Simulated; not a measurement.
**The substitutional impurity C_As in AlAs (F-43m) at charge −1**

Wanted: the geometry of C_As at charge −1 in AlAs (F-43m), and the states that it brings. We take a cell of 32 host atoms with 1 As taken out and 1 C put in.

Calculated with an electronic-structure code; plane-wave PAW DFT, LDA; relaxation and single points of a defect supercell at fixed charge in a uniform background.

**1. The starting structure**

The cell holds 32 atoms: 16 Al, 15 As and 1 C. Cell: a = 9.750 Å, b = 9.750 Å, c = 9.750 Å, α = 109.5°, β = 109.5°, γ = 109.5°. It derives from AlAs (space group F-43m). Nearest the centre at fractional (0.000, 0.250, 0.000): C18 at 0.00 Å, Al14 at 2.44 Å, Al7 at 2.44 Å, Al1 at 2.44 Å, Al2 at 2.44 Å, As21 at 3.98 Å, As32 at 3.98 Å, As30 at 3.98 Å. The cell carries charge −1.

The host's dielectric constants go in as inputs: 9.51 for the electrons alone, 11.54 with the ions, from a response run on this crystal (DFPT, PBEsol) at that run's own cell.

The cell's shortest repeat is 9.7 Å.

**2. Geometry, LDA**

Random displacements of about 0.05 Å break the site symmetry at the start, so that the relaxation can reach a distorted minimum if there is one. Forces are taken at the zone centre alone. The cell holds 1 electron more than the neutral one, with a uniform background that keeps it neutral on the whole.

Input file qm1.relax_smeared/input.yaml:

```yaml
crystal:
  lattice:
    - [-5.62902907, 5.62902907, -5.62902907]
    - [5.62902907, 5.62902907, 5.62902907]
    - [5.62902907, -5.62902907, -5.62902907]
  atoms:
    - { symbol: Al, position: [0.0, 0.0, 0.0] }
    - { symbol: Al, position: [0.0, 0.25, 0.75] }
    - { symbol: Al, position: [0.0, 0.5, 0.5] }
    - { symbol: Al, position: [0.0, 0.75, 0.25] }
    - { symbol: Al, position: [0.25, 0.0, 0.75] }
    - { symbol: Al, position: [0.25, 0.25, 0.5] }
    - { symbol: Al, position: [0.25, 0.5, 0.25] }
    - { symbol: Al, position: [0.25, 0.75, 0.0] }
    - { symbol: Al, position: [0.5, 0.0, 0.5] }
    - { symbol: Al, position: [0.5, 0.25, 0.25] }
    - { symbol: Al, position: [0.5, 0.5, 0.0] }
    - { symbol: Al, position: [0.5, 0.75, 0.75] }
    - { symbol: Al, position: [0.75, 0.0, 0.25] }
    - { symbol: Al, position: [0.75, 0.25, 0.0] }
    - { symbol: Al, position: [0.75, 0.5, 0.75] }
    - { symbol: Al, position: [0.75, 0.75, 0.5] }
    - { symbol: As, position: [0.0, 0.0, 0.25] }
    - { symbol: As, position: [0.0, 0.25, 0.0] }
    - { symbol: As, position: [0.0, 0.5, 0.75] }
    - { symbol: As, position: [0.0, 0.75, 0.5] }
    - { symbol: As, position: [0.25, 0.0, 0.0] }
    - { symbol: As, position: [0.25, 0.25, 0.75] }
    - { symbol: As, position: [0.25, 0.5, 0.5] }
    - { symbol: As, position: [0.25, 0.75, 0.25] }
    - { symbol: As, position: [0.5, 0.0, 0.75] }
    - { symbol: As, position: [0.5, 0.25, 0.5] }
    - { symbol: As, position: [0.5, 0.5, 0.25] }
    - { symbol: As, position: [0.5, 0.75, 0.0] }
    - { symbol: As, position: [0.75, 0.0, 0.5] }
    - { symbol: As, position: [0.75, 0.25, 0.25] }
    - { symbol: As, position: [0.75, 0.5, 0.0] }
    - { symbol: As, position: [0.75, 0.75, 0.75] }
  supercell: [1, 1, 1]
  defects: [{ substitution: { at: 17, symbol: C } }]
total_charge: -1
basis:
  ecutwfc: 420
  xc_grid: 2
hamiltonian:
  xc: lda
kpoints:
  mp_grid: { grid: [1, 1, 1] }
scf:
  occupations: { method: fermi_dirac, width: 0.01 }
  max_iter: 100
output:
  forces: true
  charged_corrections: { epsilon: 9.51, static_epsilon: 11.54 }
relax:
  f_tol: 0.01
  max_steps: 80
  random_displacement: { amplitude: 0.05, seed: 7 }
checkpoint:
  write: "../qm1.relax_smeared.run"
  compress: false
  write_wavefunctions: true
  write_every: 100000
```

Run with:

```bash
> dft run input.yaml --threads 4 --pin off --max-ram 7536MiB --backend cpu --events-out ev --progress --plain --runs-dir out
```

Numbers of over 12 decimals in the logs are rounded to 6 here.

Log:

```text
[... repeated set-up lines and file paths are left out, and long positions are rounded to six places ...]
Engine: dft, aarch64-unknown-linux-gnu
Pseudopotentials: kind: paw
Pseudopotential: Al, paw, valence charge 3, recommended cutoff 420 eV (normal), Al.paw
Pseudopotential: As, paw, valence charge 15, recommended cutoff 420 eV (normal), As.paw
Pseudopotential: C, paw, valence charge 4, recommended cutoff 420 eV (normal), C.paw
Functional definition: SPW92
  exchange = slater_x
  correlation = pw_c
Crystal: 32 atoms, lattice volume = 713.445 Å³
Basis set: ecut = 420 eV, 13835 PW (Γ), exchange–correlation on 144×144×144 points (8 copies of the dense FFT grid, shifted against one another)
Bands: 171, of which v1, the nominal top of the filled ones, is band 139 counted from 1 (138 counted from 0)
Symmetry: 1 space group operations
k-points: 1
Non-local potential: Al, projectors of the file, l = 0: 2, l = 1: 2, l = 2: 1
Non-local potential: As, projectors of the file, l = 0: 2, l = 1: 2, l = 2: 3, l = 3: 1
Non-local potential: C, projectors of the file, l = 0: 2, l = 1: 2, l = 2: 1
PAW form: soft (Blöchl's): semilocal exchange-correlation on the pseudo side does not see the compensation charge
PAW frozen core: Al, regenerated for the run's functional, and the local potential with it (the file was generated under x = pbe(κ = 0.804, μ = 0.219515), c = pbe(β = 0.066725))
PAW frozen core: As, regenerated for the run's functional, and the local potential with it (the file was generated under x = pbe(κ = 0.804, μ = 0.219515), c = pbe(β = 0.066725))
PAW frozen core: C, regenerated for the run's functional, and the local potential with it (the file was generated under x = pbe(κ = 0.804, μ = 0.219515), c = pbe(β = 0.066725))
PAW one-centre angular grid: Al, 110 points (default); XC on 64 Gauss nodes
PAW one-centre angular grid: As, 590 points (default); XC on 64 Gauss nodes
PAW one-centre angular grid: C, 110 points (default); XC on 64 Gauss nodes
Initial density: superposition of atomic densities (neutral atoms scaled as one to the charged cell's electrons: chi_scale 0, normalization atom), corrected by the library's trained network
Initial wavefunctions: pseudopotential atomic-orbital guess
Functional: x = slater, c = lda
SCF iter   1: F=—  HF=-80053.843954 eV  |F-HF|=—  |Δ(HF+E_count)|=         —  Δρ=8.58e-3  dr2=9.56e-1  ethr=1.77e-3  ⟨swp⟩=6.0  Hψ=655  notcnv=0
preconditioner: auto → Resta (q_TF=auto, 2.332 Å⁻¹)  ε∞=4.5  [insulator: Δε(μ)=0.807 eV  Ē_g=8.352 eV  σ=0.010 eV  W_gap=1.00  n_scr=140 (ndim 8)  ℏωp=15.7 eV  f_vac=0.004  D(μ)=0.00/eV (n_scr^D=0)  ε∞_Penn≈4.5]
SCF iter   2: F=—  HF=-80053.606421 eV  |F-HF|=—  |Δ(HF+E_count)|=   2.38e-1  Δρ=4.19e-3  dr2=2.11e-1  ethr=3.44e-4  ⟨swp⟩=2.0  Hψ=207  notcnv=0  defer=25
SCF iter   3: F=—  HF=-80053.537246 eV  |F-HF|=—  |Δ(HF+E_count)|=   6.92e-2  Δρ=1.30e-3  dr2=1.61e-2  ethr=7.59e-5  ⟨swp⟩=2.0  Hψ=190  notcnv=0  defer=25
SCF iter   4: F=—  HF=-80053.530383 eV  |F-HF|=—  |Δ(HF+E_count)|=   6.86e-3  Δρ=3.75e-4  dr2=1.62e-3  ethr=5.78e-6  ⟨swp⟩=3.0  Hψ=349  notcnv=0  defer=25
SCF iter   5: F=—  HF=-80053.530174 eV  |F-HF|=—  |Δ(HF+E_count)|=   2.09e-4  Δρ=1.02e-4  dr2=9.54e-5  ethr=5.83e-7  ⟨swp⟩=2.0  Hψ=205  notcnv=0  defer=25
SCF iter   6: F=—  HF=-80053.530164 eV  |F-HF|=—  |Δ(HF+E_count)|=   1.03e-5  Δρ=2.03e-5  dr2=4.20e-6  ethr=3.43e-8  ⟨swp⟩=2.0  Hψ=271  notcnv=0  defer=25
SCF iter   7: F=-80053.530163 eV  HF=-80053.530164 eV  |F-HF|=2.74e-7  |Δ(HF+E_count)|=   7.95e-8  Δρ=4.74e-6  dr2=2.08e-7  ethr=8.99e-10  ⟨swp⟩=4.0  Hψ=587  notcnv=0
SCF 1 converged in 7 iterations: F = -80053.530163 eV  dr2 = 2.08e-7
  greatest PAW one-centre occupation: 0.999 electrons in one spin orbital (limit 2), on the As atom at site 28 (counted from 0), in its partial waves of l = 2
relax step   1: F+E_penalty+E_count = -80053.53016337 eV  Δ(F+E_penalty+E_count) = +0.000e0 eV  max|allowed force component| = 2.318e0 eV/Å  Δτ_max = 0.0000 Å  (7 SCF iters, dr2 threshold 2.50e-6 eV, accepted)
[... the SCF cycles and remarks between the steps are left out from here to the last step ...]
relax step   2: F+E_penalty+E_count = -80055.86964610 eV  Δ(F+E_penalty+E_count) = -2.339e0 eV  max|allowed force component| = 1.486e0 eV/Å  Δτ_max = 0.2000 Å  (6 SCF iters, dr2 threshold 1.00e-4 eV, accepted)
relax step   3: F+E_penalty+E_count = -80057.10903332 eV  Δ(F+E_penalty+E_count) = -1.239e0 eV  max|allowed force component| = 4.603e-1 eV/Å  Δτ_max = 0.1966 Å  (5 SCF iters, dr2 threshold 1.00e-4 eV, accepted)
relax step   4: F+E_penalty+E_count = -80057.25363228 eV  Δ(F+E_penalty+E_count) = -1.446e-1 eV  max|allowed force component| = 1.426e-1 eV/Å  Δτ_max = 0.0542 Å  (5 SCF iters, dr2 threshold 2.03e-5 eV, accepted)
relax step   5: F+E_penalty+E_count = -80057.26139055 eV  Δ(F+E_penalty+E_count) = -7.758e-3 eV  max|allowed force component| = 6.615e-3 eV/Å  Δτ_max = 0.0159 Å  (5 SCF iters, dr2 threshold 1.95e-6 eV, accepted)
iter 1 solved again at ethr=1.08e-10 eV; its pass at ethr=3.10e-3 eV (dr2=3.00e-7 eV) is discarded
SCF iter   1: F=—  HF=-80057.261391 eV  |F-HF|=—  |Δ(HF+E_count)|=         —  Δρ=5.53e-6  dr2=2.98e-7  ethr=1.08e-10  ⟨swp⟩=1.0  Hψ=476  notcnv=0  defer=25
SCF iter   2: F=—  HF=-80057.261391 eV  |F-HF|=—  |Δ(HF+E_count)|=   1.38e-7  Δρ=3.23e-6  dr2=1.07e-7  ethr=1.07e-10  ⟨swp⟩=2.0  Hψ=285  notcnv=0  defer=25
SCF iter   3: F=-80057.261391 eV  HF=-80057.261391 eV  |F-HF|=9.90e-10  |Δ(HF+E_count)|=   4.37e-9  Δρ=1.87e-6  dr2=3.82e-8  ethr=3.60e-11  ⟨swp⟩=3.0  Hψ=450  notcnv=0
SCF 6 converged in 3 iterations: F = -80057.261391 eV  dr2 = 3.82e-8
relax step   6: F+E_penalty+E_count = -80057.26139075 eV  Δ(F+E_penalty+E_count) = -1.953e-7 eV  max|allowed force component| = 6.632e-3 eV/Å  Δτ_max = 0.0000 Å  (3 SCF iters, accepted)
NSCF: frozen V_eff on 1 k-points
the band table was solved once a step of the walk had ended and its energy, with any forces and stress, was formed, with the checks that follow a solve (785 applications of the Hamiltonian). They found nothing against the state; [...]
SCF converged after 3 iterations
Free energy (F): -80057.261391 eV
Harris-Foulkes:  -80057.261391 eV  (|F-HF|=9.90e-10)
Internal energy: -80057.261391 eV  (E = F + TS)
E sigma→0 (E₀):  -80057.261391 eV
Fermi energy:    6.705883 eV
--- Per-component energies (eV) ---
  E_band       = -4062.091995
  E_kinetic    = 2035.206028
  E_local      = -32272.270425  (includes V_loc(G=0)·N_el)
  E_nonlocal   = -9774.190184
  E_hartree    = 17182.940634
  E_xc         = -1869.213640
  E_vxc        = -1732.933962  (∫ρ·V_xc dr)
  E_paw        = -33499.384086  (= ΣΔE_a)
  E_vpaw       = 3316.210433  (= ΣTr[D̂ρ^β])
  E_aug_tail   = 0.000086  (compensation charges beyond the density's cutoff)
  E_ewald      = -21892.432551
  E_core_change = 32.082748  (= ΣΔE_core)
  E_smearing   = -0.000000  (= −TS)
  E_closure    = -0.000000  (closes the sum)
  E_deformation_potential = -12.858400  (in the stress; not in F)
  Σ components = -80057.261391   (vs F -80057.261391, Δ=0.00e0)
--- Forces (eV/Å), atoms counted from 1 ---
  atom   1  Al     0.00523187     0.00629902     0.00462923
  atom   2  Al     0.00663165    -0.00594505    -0.00637446
  atom   3  Al    -0.00176088    -0.00097532    -0.00031252
  atom   4  Al    -0.00207206    -0.00111274     0.00020162
  atom   5  Al     0.00223986     0.00057141    -0.00049981
  atom   6  Al     0.00031232    -0.00052113     0.00254582
  atom   7  Al    -0.00535491    -0.00565147     0.00538033
  atom   8  Al     0.00029802    -0.00295330     0.00094909
  atom   9  Al    -0.00039395    -0.00003400    -0.00189611
  atom  10  Al    -0.00117906    -0.00022529     0.00254812
  atom  11  Al     0.00040599    -0.00158192     0.00030280
  atom  12  Al    -0.00055762     0.00218483    -0.00010475
  atom  13  Al    -0.00022523     0.00199570    -0.00002410
  atom  14  Al    -0.00380446     0.00420301    -0.00463186
  atom  15  Al    -0.00039912     0.00025316    -0.00239245
  atom  16  Al     0.00289599     0.00006921     0.00067197
  atom  17  As    -0.00103299     0.00211456     0.00134196
  atom  18  C      0.00167932    -0.00162375     0.00220124
  atom  19  As    -0.00161959    -0.00156420    -0.00102513
  atom  20  As    -0.00230833     0.00123588     0.00047543
  atom  21  As     0.00102886    -0.00022557     0.00073460
  atom  22  As     0.00064036    -0.00102260     0.00130653
  atom  23  As    -0.00143009     0.00277118     0.00246095
  atom  24  As    -0.00127382    -0.00188532    -0.00257245
  atom  25  As     0.00134723     0.00164333    -0.00194587
  atom  26  As     0.00166134    -0.00023895    -0.00066542
  atom  27  As     0.00191170    -0.00159945     0.00099291
  atom  28  As     0.00064743     0.00047870    -0.00105722
  atom  29  As     0.00102166     0.00074739    -0.00095953
  atom  30  As    -0.00337946     0.00325965     0.00207013
  atom  31  As    -0.00258886    -0.00137003    -0.00359898
  atom  32  As     0.00142537     0.00070449    -0.00075309
  max |Σ_I F_I| component: 1.48e-6 eV/Å
--- Charged-cell corrections in eV (Makov–Payne, q = -1.000 e, ε = 11.540) ---
  F (periodic)     = -80057.261391  (uncorrected; the corrections below are reported, never added to it)
  E_corr1          = +0.201680  (monopole, q²α_M/2εL)
  F Makov-Payne    = -80057.059711  (F + E_corr1; no measured alignment; for a localised charge, not one spread in a band: unchecked)
  no potential alignment in this run, which stands beside a crystal: run the host's input off dft write-host-input, and read the two finished runs by dft place-levels (neither reads a slab, a wire or a sheet, whose cell leaves a vacuum)
--- Band table (eV) ---
  k-point 0: bands = ["-28.3987", "-28.3987", "-28.3986", "-28.3938", [... 163 left out ...] "11.6441", "11.6443", "11.6444", "11.8469"]
--- Relaxed structure (6 steps of the walk, 6 accepted, 0 SCFs on fresh bases) ---
  F+E_penalty+E_count = -80057.26139075 eV   max|allowed force component| = 6.632e-3 eV/Å
  atoms:
    - { symbol: Al, position: [7.379315397575484e-5, 0.043903, 0.001492] }
    - { symbol: Al, position: [0.000111, 0.250131, 0.795262] }
    - { symbol: Al, position: [0.000116, 0.496190, 0.503027] }
    - { symbol: Al, position: [0.000102, 0.751660, 0.247565] }
    - { symbol: Al, position: [0.255554, 0.004074, 0.755467] }
    - { symbol: Al, position: [0.246171, 0.250096, 0.503003] }
    - { symbol: Al, position: [0.206333, 0.456351, 0.207717] }
    - { symbol: Al, position: [0.246181, 0.751663, 0.001508] }
    - { symbol: Al, position: [0.498584, -0.005344, 0.499986] }
    - { symbol: Al, position: [0.501614, 0.250146, 0.247549] }
    - { symbol: Al, position: [0.501607, 0.496168, 0.001475] }
    - { symbol: Al, position: [0.498565, 0.748613, 0.746017] }
    - { symbol: Al, position: [0.754022, 0.004074, 0.256962] }
    - { symbol: Al, position: [0.793941, 0.250143, 0.001502] }
    - { symbol: Al, position: [0.754034, 0.505594, 0.755433] }
    - { symbol: Al, position: [0.744642, 0.748600, 0.499978] }
    - { symbol: As, position: [6.843660319563738e-5, 0.004281, 0.244384] }
    - { symbol: C, position: [0.000154, 0.250132, 0.001493] }
    - { symbol: As, position: [0.000112, 0.493041, 0.755682] }
    - { symbol: As, position: [0.000108, 0.750137, 0.501532] }
    - { symbol: As, position: [0.242967, 0.004291, 0.001516] }
    - { symbol: As, position: [0.242990, 0.250118, 0.755652] }
    - { symbol: As, position: [0.245932, 0.495926, 0.490226] }
    - { symbol: As, position: [0.245927, 0.738862, 0.247327] }
    - { symbol: As, position: [0.511373, 0.007254, 0.758618] }
    - { symbol: As, position: [0.500110, 0.250106, 0.501465] }
    - { symbol: As, position: [0.488835, 0.495977, 0.247316] }
    - { symbol: As, position: [0.500086, 0.750115, 0.001469] }
    - { symbol: As, position: [0.757213, 0.007233, 0.512780] }
    - { symbol: As, position: [0.754262, 0.250143, 0.244412] }
    - { symbol: As, position: [0.754254, 0.493033, 0.001489] }
    - { symbol: As, position: [0.757198, 0.761404, 0.758599] }
```

Wall time 32 s (4 threads of Arm Neoverse N1, shared host); peak memory 0.73 GiB.

Step by step:

| step | energy less that of the first step (eV) | largest force component (eV/Å) |
| --- | --- | --- |
| 1 | 0.0000 | 2.3176 |
| 2 | -2.3395 | 1.4855 |
| 3 | -3.5789 | 0.4603 |
| 4 | -3.7235 | 0.1426 |
| 5 | -3.7312 | 0.0066 |
| 6 | -3.7312 | 0.0066 |

The atoms that moved most (Å, from the sites as typed, ahead of the random displacement, the mean shift of all atoms taken out):

| atom | dx | dy | dz | length |
| --- | --- | --- | --- | --- |
| Al14 | -0.247 | 0.247 | -0.247 | 0.427 |
| Al1 | 0.247 | 0.246 | 0.247 | 0.427 |
| Al7 | -0.246 | -0.246 | 0.246 | 0.427 |
| Al2 | 0.246 | -0.246 | -0.246 | 0.427 |
| As21 | 0.064 | -0.017 | 0.063 | 0.091 |
| As29 | 0.063 | 0.017 | -0.064 | 0.091 |
| As25 | 0.017 | 0.063 | -0.063 | 0.091 |
| As32 | 0.064 | 0.063 | -0.016 | 0.091 |

The relaxed structure:

```xyz
32
Lattice="-5.6290 5.6290 -5.6290 5.6290 5.6290 5.6290 5.6290 -5.6290 -5.6290" Properties=species:S:1:pos:R:3 pbc="T T T"
Al    0.2551    0.2392    0.2383
Al    5.8839   -3.0679   -3.0692
Al    5.6240   -0.0378   -0.0391
Al    5.6241    2.8381    2.8370
Al    2.8370   -2.7911   -5.6681
Al    2.8535   -0.0379   -2.8093
Al    2.5766    2.5610    0.2381
Al    2.8539    5.6084    2.8369
Al   -0.0222   -0.0380   -5.6511
Al   -0.0221    2.8382   -2.8090
Al   -0.0223    5.6082   -0.0389
Al    5.6069    2.8210   -2.7918
Al   -2.7750    2.8209   -5.6679
Al   -3.0526    5.8687   -3.0695
Al    2.8539    2.8381   -5.6508
Al    2.8367    5.5911   -2.7921
As    1.3994   -1.3512   -1.3519
C     1.4155    1.4005    1.3987
As    7.0285   -1.4778   -1.4790
As    7.0451    1.4000    1.3988
As   -1.3350    1.3833   -1.3520
As    4.2937   -1.4779   -4.2135
As    4.1667    1.4164   -1.3523
As    4.1670    4.1512    1.3825
As    1.4326   -1.3509   -7.1080
As    1.4155    1.4002   -4.2300
As    1.4324    4.1514   -1.3519
As    1.4157    7.0291    1.3992
As   -1.3352    1.4166   -7.1081
As   -1.4619    4.2780   -4.2135
As   -1.4620    7.0126   -1.4788
As    4.2939    4.2781   -4.2465
```

The largest force component ends at 0.0066 eV/Å, within the tolerance of 0.01 eV/Å. The energy fell by 3.73 eV, counted from the randomly displaced start.

Neighbours of C18 at the end:

| atom | distance (Å) |
| --- | --- |
| Al1 | 2.010 |
| Al7 | 2.010 |
| Al2 | 2.011 |
| Al14 | 2.011 |
| As21 | 3.890 |
| As22 | 3.890 |
| As27 | 3.890 |
| As29 | 3.891 |
| As19 | 3.891 |
| As32 | 3.891 |
| As24 | 3.891 |
| As23 | 3.891 |
| As17 | 3.891 |
| As25 | 3.891 |
| As31 | 3.891 |
| As30 | 3.891 |

(Part 1 of 2 ends here.)

[Logs are printed without paths, hosts, clocks, repeated set-up lines and the standing remarks that a program may print on its own settings, such as how far it seeks lower states.]

[Hosts, paths, dates, database ids (printed as entryN), source tags and the programs' standing remarks are cut or masked in the printed files.]

[A defect's name tells the site on which it was built; relaxed atoms can leave that site.]

[For some hosts the program warned that the k-mesh of the response run may be too coarse for force constants and the static dielectric constant; such warnings are not shown here.]
